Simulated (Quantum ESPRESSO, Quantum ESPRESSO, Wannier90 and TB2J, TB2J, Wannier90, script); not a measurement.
# NaTiO2: a test of exchange couplings that could not be completed

Aim: exchange couplings of NaTiO2 from a Wannier model, and a test of them on the energies of other orders.

Method: PBE with U = 3 eV on Ti, plane waves, collinear spins, in Quantum ESPRESSO, Wannier90 and TB2J.

### Step 1. The structure

Symmetry: R-3m, No. 166, trigonal system. The conventional cell has a = 3.013 Å, b = 3.013 Å, c = 16.197 Å, α = 90.00°, β = 90.00°, γ = 120.00°. Na has 6 O at 2.35 Å nearest. Nearest to Ti lie 6 O at 2.07 Å. O has 3 Ti at 2.07 Å and 3 Na at 2.35 Å nearest. Farther neighbours and most contacts between anions are not listed.

Coordinates:

```cif
data_structure
_symmetry_space_group_name_H-M 'P 1'
_symmetry_Int_Tables_number 1
_cell_length_a 5.6724
_cell_length_b 5.6724
_cell_length_c 5.6724
_cell_angle_alpha 30.805
_cell_angle_beta 30.805
_cell_angle_gamma 30.805
_cell_volume 42.45
loop_
_atom_site_label
_atom_site_type_symbol
_atom_site_fract_x
_atom_site_fract_y
_atom_site_fract_z
_atom_site_occupancy
Na1 Na 0.00000 0.00000 0.00000 1
Ti2 Ti 0.50000 0.50000 0.50000 1
O3 O 0.76380 0.76380 0.76380 1
O4 O 0.23620 0.23620 0.23620 1
```

The cell is taken from the Materials Project. The cell comes from a database of computed structures and need not be a phase that has been made.

### Step 2. Collinear state

Isotropic couplings come from the two spin channels of a collinear state, so this run has no spin–orbit coupling. It also sets the energy scale for the windows.

Starting order: parallel moments.

scf.in reads:

```
&control
  calculation = 'scf', prefix = 'w', outdir = './tmp', pseudo_dir = './pseudo'
/
&system
  ibrav = 0, nat = 4, ntyp = 3
  ecutwfc = 66
  occupations = 'smearing', smearing = 'fd', degauss = 0.003675
  nbnd = 25
  nspin = 2
  starting_magnetization(2) = 0.125
/
&electrons
  conv_thr = 1e-09, mixing_beta = 0.4, mixing_mode = 'plain', electron_maxstep = 100
/
CELL_PARAMETERS angstrom
 1.50659145 0.86983098 5.39904549
 -1.50659145 0.86983098 5.39904549
 0.00000000 -1.73966196 5.39904549
ATOMIC_SPECIES
 Na 1.0 Na.upf
 Ti 1.0 Ti.upf
 O 1.0 O.upf
ATOMIC_POSITIONS crystal
 Na 0.00000000 0.00000000 0.00000000
 Ti 0.50000000 0.50000000 0.50000000
 O 0.76380361 0.76380361 0.76380361
 O 0.23619639 0.23619639 0.23619639
K_POINTS automatic
 7 7 7 0 0 0
HUBBARD ortho-atomic
 U Ti-3d 3.0
```

Started as:

```bash
$ OMP_NUM_THREADS=1 mpirun -n 4 pw.x -nk 4 -in scf.in > scf.out
```

Numbers of over 12 decimals in the logs are rounded to 6 here.

What it wrote:

```text
[excerpt: banner, timings and solver notes left out]
Program PWSCF v.7.5 starts
     bravais-lattice index     =            0
     lattice parameter (alat)  =      10.7193  a.u.
     unit-cell volume          =     286.4806 (a.u.)^3
     number of atoms/cell      =            4
     number of atomic types    =            3
     number of electrons       =        33.00
     number of Kohn-Sham states=           25
     kinetic-energy cutoff     =      66.0000  Ry
     charge density cutoff     =     264.0000  Ry
     scf convergence threshold =      1.0E-09
     mixing beta               =       0.4000
     number of iterations used =            8  plain     mixing
     Exchange-correlation= PBE
                           (   1   4   3   4   0   0   0)
     Hubbard projectors: ortho-atomic
     Hubbard parameters of DFT+U (Dudarev formulation) in eV:
     U(Ti-3d) =  3.0000
     Internal variables: lda_plus_u =T, lda_plus_u_kind = 0
     Internal variables: orbital_resolved =F, hub_pot_fix =F, apply_U = F
     celldm(1)=  10.719281  celldm(2)=   0.000000  celldm(3)=   0.000000
     celldm(4)=   0.000000  celldm(5)=   0.000000  celldm(6)=   0.000000
     crystal axes: (cart. coord. in units of alat)
               a(1) = (   0.265600   0.153344   0.951810 )
               a(2) = (  -0.265600   0.153344   0.951810 )
               a(3) = (   0.000000  -0.306689   0.951810 )
     reciprocal axes: (cart. coord. in units 2 pi/alat)
               b(1) = (  1.882527  1.086878  0.350210 )
               b(2) = ( -1.882527  1.086878  0.350210 )
               b(3) = (  0.000000 -2.173755  0.350210 )
     PseudoPot. # 1 for Na read from file:
     ./pseudo/Na.upf
     Pseudo is Norm-conserving, Zval =  9.0
     Generated using ONCVPSP code by D. R. Hamann
     PseudoPot. # 2 for Ti read from file:
     ./pseudo/Ti.upf
     Pseudo is Norm-conserving + core correction, Zval = 12.0
     Generated using ONCVPSP code by D. R. Hamann
     PseudoPot. # 3 for O  read from file:
     ./pseudo/O.upf
     Pseudo is Norm-conserving + core correction, Zval =  6.0
     Generated using ONCVPSP code by D. R. Hamann
     atomic species   valence    mass     pseudopotential
     Na                9.00     1.00000     Na( 1.00)
     Ti               12.00     1.00000     Ti( 1.00)
     O                 6.00     1.00000     O ( 1.00)
[... cut ...]
    -7.6067  -7.4026   5.0382   5.3757   6.3904   6.5646   6.9890   7.4955
    13.0635  13.9927  14.8311  15.2906  15.6613  17.9909  20.1413  21.0434
    23.0227
          k = 1.3447 0.7763-0.2001 (  2599 PWs)   bands (ev):
   -46.3200 -40.7961 -22.7080 -22.6691 -22.4305 -12.8221 -12.7391 -12.6885
    -7.7970  -7.4657   5.0541   5.5769   6.4594   6.4883   7.5481   7.5964
    12.9057  14.1653  14.5377  14.8008  15.7028  17.3620  19.1975  21.9102
    22.5790
          k = 0.0000 0.0000 0.4503 (  2633 PWs)   bands (ev):
   -46.3568 -40.8117 -22.7754 -22.3697 -22.3697 -12.8171 -12.6613 -12.6613
    -8.3376  -7.4997   5.2054   6.3158   6.3158   6.5646   8.1043   8.1043
    13.7217  13.7217  13.7324  15.5519  15.5519  15.5897  16.8509  19.6281
    25.9310
          k = 0.0000 1.8632 0.1501 (  2606 PWs)   bands (ev):
   -46.3462 -40.8070 -22.7520 -22.4658 -22.3884 -12.7932 -12.7086 -12.6691
    -8.1562  -7.5052   5.4085   5.5533   6.3859   7.3234   7.3950   7.8980
    13.4465  13.9215  14.0050  14.6584  15.5699  16.8154  17.4207  20.5902
    24.2948
     the Fermi energy is    11.4844 ev
!    total energy              =    -276.49050772 Ry
     estimated scf accuracy    <          4.1E-10 Ry
     smearing contrib. (-TS)   =      -0.00062931 Ry
     internal energy E=F+TS    =    -276.48987841 Ry
     The total energy is F=E-TS. E is the sum of the following terms:
     one-electron contribution =    -107.07194465 Ry
     hartree contribution      =      69.44814695 Ry
     xc contribution           =     -48.23775179 Ry
     ewald contribution        =    -190.80328423 Ry
     Hubbard energy            =       0.17495532 Ry
     total magnetization       =     1.00 Bohr mag/cell
     absolute magnetization    =     1.09 Bohr mag/cell
     convergence has been achieved in  13 iterations
     XML data file, charge density, pseudopotentials, collected wavefunctions
     Called by init_run:
     Called by electrons:
     Called by c_bands:
     Called by *egterg:
     Called by h_psi:
                                        0.00s GPU  (    1050 calls)
     General routines
     Parallel routines
     Hubbard U routines
=------------------------------------------------------------------------------=
   JOB DONE.
=------------------------------------------------------------------------------=
=------------------------------------------------------------------------------=
   JOB DONE.
=------------------------------------------------------------------------------=
```

Run time: 60 s. Hardware: 4 MPI ranks of Arm Neoverse V2, shared host; 4 min of CPU time.

Numbers from this step:

```yaml
fermi_energy: 11.48 eV
magnetization: 1 μB
absolute_magnetization: 1.09 μB
```

Spin moment in the sphere by atom:

```
atom  spin moment in the sphere (μB)
 Na1                           0.001
 Ti2                           0.703
  O3                          -0.015
  O4                          -0.015
```

The run ends ferromagnetic, in the typed pattern.

### Step 3. States on the Wannier mesh

This interface needs every point of a uniform mesh, without symmetry, and many empty states for the outer window.

nscf.in reads:

```
&control
  calculation = 'nscf', prefix = 'w', outdir = './tmp', pseudo_dir = './pseudo', verbosity = 'low'
/
&system
  ibrav = 0, nat = 4, ntyp = 3
  ecutwfc = 66
  occupations = 'smearing', smearing = 'fd', degauss = 0.003675
  nbnd = 31
  nspin = 2
  starting_magnetization(2) = 0.125
  nosym = .true., noinv = .true.
/
&electrons
  conv_thr = 1e-09, mixing_beta = 0.4, mixing_mode = 'plain', electron_maxstep = 100, diago_full_acc = .true.
/
CELL_PARAMETERS angstrom
 1.50659145 0.86983098 5.39904549
 -1.50659145 0.86983098 5.39904549
 0.00000000 -1.73966196 5.39904549
ATOMIC_SPECIES
 Na 1.0 Na.upf
 Ti 1.0 Ti.upf
 O 1.0 O.upf
ATOMIC_POSITIONS crystal
 Na 0.00000000 0.00000000 0.00000000
 Ti 0.50000000 0.50000000 0.50000000
 O 0.76380361 0.76380361 0.76380361
 O 0.23619639 0.23619639 0.23619639
K_POINTS crystal
64
 0.0000000000 0.0000000000 0.0000000000 0.01562500
 0.0000000000 0.0000000000 0.2500000000 0.01562500
 0.0000000000 0.0000000000 0.5000000000 0.01562500
 ... (the rest of the uniform mesh)
HUBBARD ortho-atomic
 U Ti-3d 3.0
```

Started as:

```bash
$ OMP_NUM_THREADS=1 mpirun -n 4 pw.x -nk 4 -in nscf.in > nscf.out
```

What it wrote:

```text
[excerpt: banner, timings and solver notes left out]
[banner, memory and clock lines left out]
     bravais-lattice index     =            0
     lattice parameter (alat)  =      10.7193  a.u.
     unit-cell volume          =     286.4806 (a.u.)^3
     number of atoms/cell      =            4
     number of atomic types    =            3
     number of electrons       =        33.00
     number of Kohn-Sham states=           31
     kinetic-energy cutoff     =      66.0000  Ry
     charge density cutoff     =     264.0000  Ry
[...]
-0.000 -0.060 -0.000  0.000  0.141
     Number of occupied Hubbard levels =    2.4128
     Atomic wfc used for Hubbard projectors are orthogonalized
     Starting wfcs are   23 randomized atomic wfcs +    8 random wfcs
     Band Structure Calculation
     End of band structure calculation
     Number of k-points >= 100: set verbosity='high' to print the bands.
     the Fermi energy is    11.7845 ev
     (compare with:    11.4844 eV, computed in scf)
     XML data file, pseudopotentials, collected wavefunctions
                                        0.00s GPU  (     988 calls)
     Hubbard U routines
     Hubbard U routines
```

Wall time 50 s (4 MPI ranks); 3.3 min of CPU time.

### Step 4. The interface to Wannier90, spin up

Overlaps and projections are written for Wannier90; the same call with spin_component = 'down' serves the other channel.

pw2wan.in reads:

```
&inputpp
  outdir = './tmp', prefix = 'w', seedname = 'w_up'
  write_mmn = .true., write_amn = .true., spin_component = 'up'
/
```

Started as:

```bash
$ OMP_NUM_THREADS=1 mpirun -n 4 pw2wannier90.x -in pw2wan.in > pw2wannier90_up.out
```

What it wrote:

```text
[excerpt: banner, timings and solver notes left out]
[banner, memory and clock lines left out]
     Reading nscf_save data
     ./tmp/w.save/
     IMPORTANT: XC functional enforced from input :
     Exchange-correlation= PBE
                           (   1   4   3   4   0   0   0)
     Any further DFT definition will be discarded
     Please, verify this is what you really want
     Check: negative core charge=   -0.000014
     Reading collected, re-writing distributed wavefunctions
      Spin CASE ( up )
  Wannier mode is: standalone
  -----------------
  *** Reading nnkp
[...]
[... cut ...]
    0.000000   -0.000000    0.674452  1  2  1    1.000000
    0.000000   -0.000000    0.674452  1  3  1    1.000000
  Reading data about k-point neighbours
  All neighbours are found
  Opening pp-files
  *** Compute  A projections
  Number of local k points =      128
  AMN calculated
  ---------------
  *** Compute  M
  ---------------
  Number of local k points =      128
  MMN calculated
  *** Orbital terms are not computed
  *** SHC terms are not computed
  ----------------
  *** Write bands
  ----------------
  *** Plot info is not printed
  *** Parity info is not printed
  ------------
  *** Stop pp
  ------------
     Internal routines:
     Internal routines:
```

The job ended after 9.3 s (4 MPI ranks; 37 s of CPU time).

### Step 5. Wannier90, spin up

The subspace is chosen for smoothness across the zone with the frozen states kept; with no localisation steps the functions are the projections of the trial orbitals on that subspace.

w_up.win reads:

```
num_wann = 14
num_bands = 23
exclude_bands = 1-8
dis_win_max = 28.47
dis_froz_max = 13.48
dis_num_iter = 200
dis_conv_tol = 1e-7
dis_mix_ratio = 0.8
num_iter = 0
conv_tol = 1e-6
conv_window = 4
num_print_cycles = 50
guiding_centres = true
write_hr = true
write_xyz = true
begin projections
f=0.500000,0.500000,0.500000:s;d
f=0.763804,0.763804,0.763804:s;p
f=0.236196,0.236196,0.236196:s;p
end projections
begin unit_cell_cart
ang
 1.50659145 0.86983098 5.39904549
 -1.50659145 0.86983098 5.39904549
 0.00000000 -1.73966196 5.39904549
end unit_cell_cart
begin atoms_frac
Na 0.00000000 0.00000000 0.00000000
Ti 0.50000000 0.50000000 0.50000000
O 0.76380361 0.76380361 0.76380361
O 0.23619639 0.23619639 0.23619639
end atoms_frac
mp_grid = 4 4 4
begin kpoints
 0.0000000000 0.0000000000 0.0000000000
 0.0000000000 0.0000000000 0.2500000000
 0.0000000000 0.0000000000 0.5000000000
 ... (the rest of the uniform mesh)
end kpoints
```

Started as:

```bash
$ OMP_NUM_THREADS=1 mpirun -n 4 wannier90.x w_up > wannier90_up.out
```

What it wrote:

```text
[excerpt: banners, tables of k-points and intermediate centres left out]
                                    SYSTEM
                                    ------
                              Lattice Vectors (Ang)
                    a_1     1.506591   0.869831   5.399045
                    a_2    -1.506591   0.869831   5.399045
                    a_3     0.000000  -1.739662   5.399045
                   Unit Cell Volume:      42.45204  (Ang^3)
                        Reciprocal-Space Vectors (Ang^-1)
                    b_1     2.085232   1.203909   0.387920
[...]
 All done: wannier90 exiting
```

Read from the output:

```
gauge-invariant spread : 9.271 Å²
diagonal spread        : 0.001952 Å²
off-diagonal spread    : 2.305 Å²
total spread           : 11.58 Å²
```

Interpolated by postw90 (geninterp) along a path through the zone, the model misses the run's bands near the Fermi energy by 6.2 meV r.m.s. (18 meV at most).

### Step 6. Wannier90, spin down

w_dn.win is the same file as w_up.win; the overlaps are those of the other spin channel.

Started as:

```bash
$ OMP_NUM_THREADS=1 mpirun -n 4 wannier90.x w_dn > wannier90_dn.out
```

What it wrote:

```text
[excerpt: banners, tables of k-points and intermediate centres left out]
                                    SYSTEM
                                    ------
                              Lattice Vectors (Ang)
                    a_1     1.506591   0.869831   5.399045
                    a_2    -1.506591   0.869831   5.399045
                    a_3     0.000000  -1.739662   5.399045
                   Unit Cell Volume:      42.45204  (Ang^3)
                        Reciprocal-Space Vectors (Ang^-1)
                    b_1     2.085232   1.203909   0.387920
[...]
 All done: wannier90 exiting
```

This step gave:

```
gauge-invariant spread : 9.299 Å²
diagonal spread        : 0.001514 Å²
off-diagonal spread    : 2.290 Å²
total spread           : 11.59 Å²
```

Interpolated by postw90 (geninterp) along a path through the zone, the model misses the run's bands near the Fermi energy by 7.9 meV r.m.s. (19 meV at most).

### Step 7. Couplings by TB2J

Started as:

```bash
$ OMP_NUM_THREADS=1 wann2J.py --posfile POSCAR --efermi 11.4844 --kmesh 9 9 9 --elements Ti --prefix_up w_up --prefix_down w_dn --emin -21.3 --nz 60 --rcut 8 --np 1 --output_path TB2J_results > tb2j.out
```

What it wrote:

```text
TB2J version 0.9.22
Copyright (C) 2018-2026  TB2J group.
This software is distributed with the 2-Clause BSD License, without any warranty. For more details, see the LICENSE file delivered with this software.
Reading atomic structure from file ./POSCAR.
Reading Wannier90 hamiltonian: spin up.
Reading Wannier90 hamiltonian: spin down.
Starting to calculate exchange.
Using CPU for calculation.
starting to prepare eigenvalues and eigenvectors for 729 k-points...
Finished preparing eigenvalues and eigenvectors.
starting to prepare eigenvalues and eigenvectors for 729 k-points...
Finished preparing eigenvalues and eigenvectors.
A gap is found at -21.170607, set emin to it.
Green's function Calculation started.
All calculation finished. The results are in TB2J_results directory.
```

The first shells as TB2J gives them (meV; mean, least and largest), not tested:

```
 pair  distance (Å)  pairs     mean    least  largest
Ti-Ti         3.013      6     14.2     14.2     14.2
Ti-Ti         5.219      6    0.104   0.0943    0.108
Ti-Ti         5.672      6  -0.0248  -0.0252  -0.0246
Ti-Ti         6.026      6     1.73     1.73     1.73
Ti-Ti         6.423      6  0.00540   0.0053   0.0056
```

[end of part 1 of 2]

[Logs and program files are shortened in this print: banners, set-up blocks, solver, clock and traceback lines can be left out without a mark of their own.]

[Logs are printed without paths, hosts, clocks, repeated set-up lines and the standing remarks that a program may print on its own settings, such as how far it seeks lower states.]

[Hosts, paths, dates, database ids (printed as entryN), source tags and the programs' standing remarks are cut or masked in the printed files.]

[Where a cell is said to come from a database of computed structures, the database is the Materials Project.]

[Lattice constants of own cells that a recipe calls measured were typed without a cited source.]
